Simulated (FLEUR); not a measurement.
# Collinear magnetic orders of CrPdO2 with FLEUR

Wanted: the moments of CrPdO2 and the energy of each order that was tried.

Method: PBEsol with U = 3.5 eV on Cr d; all-electron FLAPW, Dirac cores, scalar-relativistic bands, in FLEUR MaX-R8.1.

**Measured values to reproduce.**

For PdCrO2, delafossite (NaCl-flux-grown single crystal, zero field, 2 K), “Magnetic structure of the conductive triangular-lattice antiferromagnet PdCrO2” (2014, arxiv:1403.2804) gives, by single-crystal neutron diffraction, magnetic refinement: moment (ordered moment per Cr, 120-degree structure models (3) and (4)) 2.2 μB [model-dependent refined moment; no uncertainty given; coplanar and non-coplanar models …].

**1. Set-up**

Symmetry: R-3m, No. 166, trigonal system. Conventional cell: a = 2.944 Å, b = 2.944 Å, c = 18.058 Å, α = 90.00°, β = 90.00°, γ = 120.00°. Cr has 6 O at 1.97 Å nearest. Pd has 2 O at 2.01 Å nearest. O has 3 Cr at 1.97 Å and 1 Pd at 2.01 Å nearest. Farther neighbours and most contacts between anions are not listed.

Coordinates:

```xyz
4
Lattice="1.4721 0.8499 6.0194 -1.4721 0.8499 6.0194 0.0000 -1.6998 6.0194" Properties=species:S:1:pos:R:3 pbc="T T T"
Cr    0.0000    0.0000    9.0291
Pd    0.0000    0.0000    0.0000
O     0.0000    0.0000   16.0478
O     0.0000    0.0000    2.0103
```

The cell comes from a database of computed structures and need not be the stable phase.

**2. Start 1: ferro +**

The parallel start comes first: it shows whether parallel moments hold. The U counters the self-interaction that shrinks the moments of a localised shell.

inpgen writes inp.xml from crystal.txt; cutoffs, mixing, functional, smearing and local orbitals are then set in the file. The k list default-1 (kpts.xml, not shown) is a Γ-centred 8×8×8 mesh; where the ranks do not divide the number of points, some are split in two of half the weight.

inp.xml

```
<?xml version="1.0" encoding="UTF-8" standalone="no"?>
<fleurInput fleurInputVersion="0.39">
   <comment>
      CrPdO2
   </comment>
   <calculationSetup>
      <cutoffs Kmax="4.4" Gmax="13.2" GmaxXC="13.2" numbands="0"/>
      <scfLoop itmax="130" minDistance="0.0001" maxIterBroyd="15" imix="Anderson" alpha="0.05" precondParam="0.0" spinf="2.0" sdNocoIR="T"/>
      <coreElectrons ctail="T" frcor="F" kcrel="0" coretail_lmax="0"/>
      <xcFunctional name="PBEs" relativisticCorrections="F"/>
      <magnetism jspins="2"/>
      <soc l_soc="F" theta="0.0" phi="0.0" spav="F"/>
      <expertModes spex="0" secvar="F"/>
      <geometryOptimization l_f="F" forcealpha="1.0" forcemix="BFGS" epsdisp="0.00001" epsforce="0.00001"/>
      <ldaU l_linMix="F" mixParam="0.05" spinf="1.0"/>
   </calculationSetup>
   <cell>
      <bzIntegration valenceElectrons="42.0" mode="hist" fermiSmearingEnergy="0.00293995">
         <kPointListSelection listName="default-1"/>
         <xi:include xmlns:xi="http://www.w3.org/2001/XInclude" href="kpts.xml"> </xi:include>
      </bzIntegration>
      <xi:include xmlns:xi="http://www.w3.org/2001/XInclude" href="sym.xml"> </xi:include>
      <bulkLattice scale="1.0">
         <bravaisMatrix>
            <row-1>    2.7817832282459318     1.6060632955983400    11.3750129740966681</row-1>
            <row-2>   -2.7817832282459318     1.6060632955983400    11.3750129740966681</row-2>
            <row-3>    0.0000000000000000    -3.2121265913667556    11.3750129740777712</row-3>
         </bravaisMatrix>
      </bulkLattice>
   </cell>
   <atomSpecies>
      <species name="Chromium (3.000" element="Cr" atomicNumber="24">
         <mtSphere radius="2.32" gridPoints="767" logIncrement="0.016"/>
         <atomicCutoffs lmax="8" lnonsphr="6"/>
         <electronConfig flipSpins="F">
            <coreConfig>(1s1/2) (2s1/2) (2p1/2) (2p3/2)</coreConfig>
            <valenceConfig>(3s1/2) (3p1/2) (3p3/2) (4s1/2) (3d3/2) (3d5/2)</valenceConfig>
            <stateOccupation state="(4s1/2)" spinUp="0.5" spinDown="0.5"/>
            <stateOccupation state="(3d3/2)" spinUp="1.0" spinDown="1.0"/>
            <stateOccupation state="(3d5/2)" spinUp="3.0" spinDown="0.0"/>
         </electronConfig>
         <energyParameters s="4" p="4" d="3" f="4"/>
         <ldaU l="2" U="3.5" J="0.0" l_amf="F"/>
         <lo type="SCLO" l="0" n="3" eDeriv="0"/>
         <lo type="SCLO" l="1" n="3" eDeriv="0"/>
      </species>
      <species name="Palladium (Pd)" element="Pd" atomicNumber="46">
         <mtSphere radius="2.39" gridPoints="791" logIncrement="0.016"/>
         <atomicCutoffs lmax="8" lnonsphr="6"/>
         <electronConfig flipSpins="F">
            <coreConfig>(1s1/2) (2s1/2) (2p1/2) (2p3/2) (3s1/2) (3p1/2) (3p3/2) (4s1/2) (3d3/2) (3d5/2)</coreConfig>
            <valenceConfig>(4p1/2) (4p3/2) (5s1/2) (4d3/2) (4d5/2)</valenceConfig>
            <stateOccupation state="(5s1/2)" spinUp="0.500000" spinDown="0.500000"/>
            <stateOccupation state="(4d3/2)" spinUp="1.800000" spinDown="1.800000"/>
            <stateOccupation state="(4d5/2)" spinUp="2.700000" spinDown="2.700000"/>
         </electronConfig>
         <energyParameters s="5" p="5" d="4" f="4"/>
         <lo type="SCLO" l="1" n="4" eDeriv="0"/>
      </species>
      <species name="Oxygen (O)" element="O" atomicNumber="8">
         <mtSphere radius="1.31" gridPoints="433" logIncrement="0.024"/>
         <atomicCutoffs lmax="6" lnonsphr="4"/>
         <electronConfig flipSpins="F">
            <coreConfig>(1s1/2)</coreConfig>
            <valenceConfig>(2s1/2) (2p1/2) (2p3/2)</valenceConfig>
            <stateOccupation state="(2p1/2)" spinUp="0.666667" spinDown="0.666667"/>
            <stateOccupation state="(2p3/2)" spinUp="1.333333" spinDown="1.333333"/>
         </electronConfig>
         <energyParameters s="2" p="2" d="3" f="4"/>
      </species>
   </atomSpecies>
   <atomGroups>
      <atomGroup species="Chromium (3.000">
         <relPos label="                   1">1.000/2.000 1.000/2.000 1.000/2.000</relPos>
         <force calculate="T" relaxXYZ="TTT"/>
      </atomGroup>
      <atomGroup species="Palladium (Pd)">
         <relPos label="                   2">.0000000000 .0000000000 .0000000000</relPos>
         <force calculate="T" relaxXYZ="TTT"/>
      </atomGroup>
      <atomGroup species="Oxygen (O)">
         <relPos label="                   3">-.1113259100 -.1113259100 -.1113259100</relPos>
         <relPos label="                   4">.1113259100 .1113259100 .1113259100</relPos>
         <force calculate="T" relaxXYZ="TTT"/>
      </atomGroup>
   </atomGroups>
   <output dos="F" band="F" slice="F">
      <bandDOS minEnergy="-.5*Htr" maxEnergy="0.5*Htr" sigma="0.015" storeEVData="T"/>
      <plotting iplot="0" polar="F">
         <plot TwoD="T" vec1="  1.0  0.0  0.0" vec2="  0.0  1.0  0.0" vec3="  0.0  0.0  1.0" zero="  0.0  0.0  0.0" file="plot"/>
      </plotting>
      <moessbauerParams electricFieldGradient="F" isomerShift="F" coreHyperfine="F" valenceHyperfine="F"/>
   </output>
</fleurInput>
```

crystal.txt

```
CrPdO2
&input film=F cartesian=F /
1.47205629008  0.84989209531  6.01939763970
-1.47205629008  0.84989209531  6.01939763970
0.00000000000  -1.69978419071  6.01939763969
1.8897261246
1.0 1.0 1.0

4
24 0.50000000000  0.50000000000  0.50000000000 : 3.000
46 0.00000000000  0.00000000000  0.00000000000
8 0.88867409000  0.88867409000  0.88867409000
8 0.11132591000  0.11132591000  0.11132591000

&kpt div1=8 div2=8 div3=8 gamma=T /
```

The run is started by

```sh
> OMP_NUM_THREADS=1 inpgen -f crystal.txt > inpgen.log  # inp.xml is then edited as shown
> OMP_NUM_THREADS=1 mpirun -n 4 fleur_MPI > fleur.log
```

Output:

```text
Welcome to FLEUR        (www.flapw.de)
      MaX-Release 8.1          (www.max-centre.eu)

 ========== k-point set info ==========
 Selected k-point list: default-1
 k-point list type: mesh
 0 x 0 x 0
 Number of k points: 68

 ------------Calculation Setup---------------------------
 Number of MPI-tasks      :            4
 Number of PE/node        :            4
 Number of OMP-threads    :            1
 k-points in parallel     :            4
 pe's per k-point         :            1
 No of k-point loops      :           17
 Eigenvalue solver        :       lapack
 Number of basis functions:          472
 Approximate size of matrices (H+S) per k-point:         0.003 GB
 --------------------------------------------------------
 no density matrix found ... skipping LDA+U
 Reset of history
 Iteration:     1   Distance:      41.54733825 me/bohr^3
 Iteration:     2   Distance:      33.03569676 me/bohr^3
 Iteration:     3   Distance:      28.41406537 me/bohr^3
 Iteration:     4   Distance:      15.09125955 me/bohr^3
 Iteration:     5   Distance:      21.90132641 me/bohr^3
 Iteration:     6   Distance:       3.01113866 me/bohr^3
 Iteration:     7   Distance:       2.57577289 me/bohr^3
 Iteration:     8   Distance:       2.50807220 me/bohr^3
 Iteration:     9   Distance:       1.23229760 me/bohr^3
 Iteration:    10   Distance:       0.83347981 me/bohr^3
 Iteration:    11   Distance:       0.77753295 me/bohr^3
 Iteration:    12   Distance:       0.15619619 me/bohr^3
 Iteration:    13   Distance:       0.14184057 me/bohr^3
 Iteration:    14   Distance:       0.05273065 me/bohr^3
 Iteration:    15   Distance:       0.05033346 me/bohr^3
 Iteration:    16   Distance:       0.01815053 me/bohr^3
 Iteration:    17   Distance:       0.01487854 me/bohr^3
 Iteration:    18   Distance:       0.00762088 me/bohr^3
 Iteration:    19   Distance:       0.00495901 me/bohr^3
 Iteration:    20   Distance:       0.00325867 me/bohr^3
 Iteration:    21   Distance:       0.00251823 me/bohr^3
 Iteration:    22   Distance:       0.00144533 me/bohr^3
 Iteration:    23   Distance:       0.00024386 me/bohr^3
 Iteration:    24   Distance:       0.00008878 me/bohr^3

 ********************************************************************
 Run finished successfully
 Stop message:
   all done
 ********************************************************************

--- out.xml (last complete iteration) ---
<iteration numberForCurrentRun="   24" overallNumber="   24">
         [... left out ...]
         <bandgap value="0.0019480089" units="eV"/>
         <sumValenceSingleParticleEnergies value="-18.1004625334" units="Htr"/>
         <FermiEnergy value="0.3155670262" units="Htr"/>
         <valenceDensity>
            <mtCharges spin="1">
               <mtCharge atomType="1" total="7.8294637" s="1.1515402" p="3.2048250" d="3.3834431" f="0.0655880"/>
               <mtCharge atomType="2" total="7.2389344" s="0.1460219" p="3.1009365" d="3.9560887" f="0.0260611"/>
               <mtCharge atomType="3" total="2.0649969" s="0.6388926" p="1.4211245" d="0.0043680" f="0.0005237"/>
            </mtCharges>
            <mtCharges spin="2">
               <mtCharge atomType="1" total="4.9593793" s="1.1279741" p="3.1854095" d="0.5586935" f="0.0623283"/>
               <mtCharge atomType="2" total="7.2524044" s="0.1419489" p="3.0993135" d="3.9761442" f="0.0253108"/>
               <mtCharge atomType="3" total="2.0889339" s="0.6416012" p="1.4446431" d="0.0023933" f="0.0002488"/>
            </mtCharges>
            <spinDependentCharge spin="1" total="22.4640822" interstitial="3.2656903" mtSpheres="19.1983919"/>
            <spinDependentCharge spin="2" total="19.5359178" interstitial="3.1462664" mtSpheres="16.3896514"/>
            <totalCharge value="42.0000000000"/>
         </valenceDensity>
         [... left out ...]
         <allElectronCharges>
            <spinDependentCharge spin="1" total="44.4640822" interstitial="3.2666419" mtSpheres="41.1974403"/>
            <spinDependentCharge spin="2" total="41.5359178" interstitial="3.1472173" mtSpheres="38.3887005"/>
            <totalCharge value="85.9999999826"/>
         </allElectronCharges>
         <magneticMomentsInMTSpheres units="muBohr">
            <globalMagMoment atomType="1" vec="0.00000   0.00000   2.87008"/>
            <localMagMoment atomType="1" vec="0.00000   0.00000   2.87008"/>
            <globalMagMoment atomType="2" vec="0.00000   0.00000  -0.01347"/>
            <localMagMoment atomType="2" vec="0.00000   0.00000  -0.01347"/>
            <globalMagMoment atomType="3" vec="0.00000   0.00000  -0.02394"/>
            <localMagMoment atomType="3" vec="0.00000   0.00000  -0.02394"/>
         </magneticMomentsInMTSpheres>
         <moessbauerParams unitsHFF="kG" unitsIS="e/bohr^3" unitsEFG="Htr/bohr^2">
         </moessbauerParams>
         <totalEnergy value="    -6244.4216046105" units="Htr">
            <sumOfEigenvalues value="    -3697.6444899676">
               <coreElectrons value="-3679.5440274342"/>
               <valenceElectrons value="-18.1004625334"/>
            </sumOfEigenvalues>
            <densityCoulombPotentialIntegral value="-9906.5542369226"/>
            <densityEffectivePotentialIntegral value="-10176.8754887183"/>
            <chargeDenXCDenIntegral value="-206.0450941244"/>
            <FockExchangeEnergyValence value="0.0000000000"/>
            <FockExchangeEnergyCore value="0.0000000000"/>
            <atomTypeDependentContributions atomType="1">
               <electronNucleiInteractionDifferentMTs value="1249.4599984669"/>
               <MadelungTerm value="-9.3730755673"/>
            </atomTypeDependentContributions>
            <atomTypeDependentContributions atomType="2">
               <electronNucleiInteractionDifferentMTs value="6101.2367894967"/>
               <MadelungTerm value="-22.1795979915"/>
            </atomTypeDependentContributions>
            <atomTypeDependentContributions atomType="3">
               <electronNucleiInteractionDifferentMTs value="170.2943183844"/>
               <MadelungTerm value="-11.9692580515"/>
            </atomTypeDependentContributions>
            <dftUCorrection value="-0.1826471828"/>
            <tkbTimesEntropy value="0.0008845832"/>
            <freeEnergy value="-6244.4224891937"/>
            <extrapolationTo0K value="-6244.4220469021"/>
         </totalEnergy>
         <ldaUDensityMatrix>
            <densityMatrixFor spin="1" atomType="1" uIndex="1" l="2" U="3.50000000" J="0.00000000">
               (+0.70851,+0.00000) (+0.00000,+0.00000) (+0.00000,+0.00000) (+0.00000,-0.29356) (+0.00000,+0.00000)
               (+0.00000,+0.00000) (+0.52051,+0.00000) (+0.00000,+0.00000) (+0.00000,+0.00000) (+0.00000,+0.29356)
               (+0.00000,+0.00000) (+0.00000,+0.00000) (+0.92542,+0.00000) (+0.00000,+0.00000) (+0.00000,+0.00000)
               (+0.00000,+0.29356) (+0.00000,+0.00000) (+0.00000,+0.00000) (+0.52051,+0.00000) (+0.00000,+0.00000)
               (+0.00000,+0.00000) (+0.00000,-0.29356) (+0.00000,+0.00000) (+0.00000,+0.00000) (+0.70851,+0.00000)
            </densityMatrixFor>
            <densityMatrixFor spin="2" atomType="1" uIndex="1" l="2" U="3.50000000" J="0.00000000">
               (+0.11336,+0.00000) (+0.00000,+0.00000) (+0.00000,+0.00000) (+0.00000,+0.07625) (+0.00000,+0.00000)
               (+0.00000,+0.00000) (+0.14588,+0.00000) (+0.00000,+0.00000) (+0.00000,+0.00000) (+0.00000,-0.07625)
               (+0.00000,+0.00000) (+0.00000,+0.00000) (+0.04021,+0.00000) (+0.00000,+0.00000) (+0.00000,+0.00000)
               (+0.00000,-0.07625) (+0.00000,+0.00000) (+0.00000,+0.00000) (+0.14588,+0.00000) (+0.00000,+0.00000)
               (+0.00000,+0.00000) (+0.00000,+0.07625) (+0.00000,+0.00000) (+0.00000,+0.00000) (+0.11336,+0.00000)
            </densityMatrixFor>
         </ldaUDensityMatrix>
         <ldaUDensityMatrixConvergence>
            <distance spin="1" distance="0.000004"/>
            <distance spin="2" distance="0.000003"/>
         </ldaUDensityMatrixConvergence>
         <densityConvergence units="me/bohr^3">
            <chargeDensity spin="1" distance="0.0000517794"/>
            <chargeDensity spin="2" distance="0.0000658438"/>
            <overallChargeDensity distance="0.0000887828"/>
            <spinDensity distance="0.0000784260"/>
         </densityConvergence>
      </iteration>
```

Run time: 75 s. Hardware: 4 MPI ranks of Intel Xeon Platinum 8488C (Sapphire Rapids), shared host; peak memory 0.32 GiB; 5 min of CPU time.

Spin moment in the muffin-tin sphere by atom:

| atom | spin moment in the muffin-tin sphere (μB) |
| --- | --- |
| Cr1 | 2.87 |
| Pd2 | -0.01 |
| O3 | -0.02 |
| O4 | -0.02 |

Read from the output:

| Quantity | Value |
| --- | --- |
| free energy | -169919.3922 eV |
| program's band gap on this mesh (in a metal only a level spacing) | 0.001948 eV |
| magnetization | 2.928 μB |
| final state | ferromagnetic |

After 24 cycles the largest moment stands at 2.87 μB.

(Continued in part 2 of 3.)

[Logs and program files are shortened in this print: banners, set-up blocks, solver, clock and traceback lines can be left out without a mark of their own.]

[Logs are printed without paths, hosts, clocks, repeated set-up lines and the standing remarks that a program may print on its own settings, such as how far it seeks lower states.]

[Hosts, paths, dates, database ids (printed as entryN), source tags and the programs' standing remarks are cut or masked in the printed files.]

[Where a cell is said to come from a database of computed structures, the database is the Materials Project.]
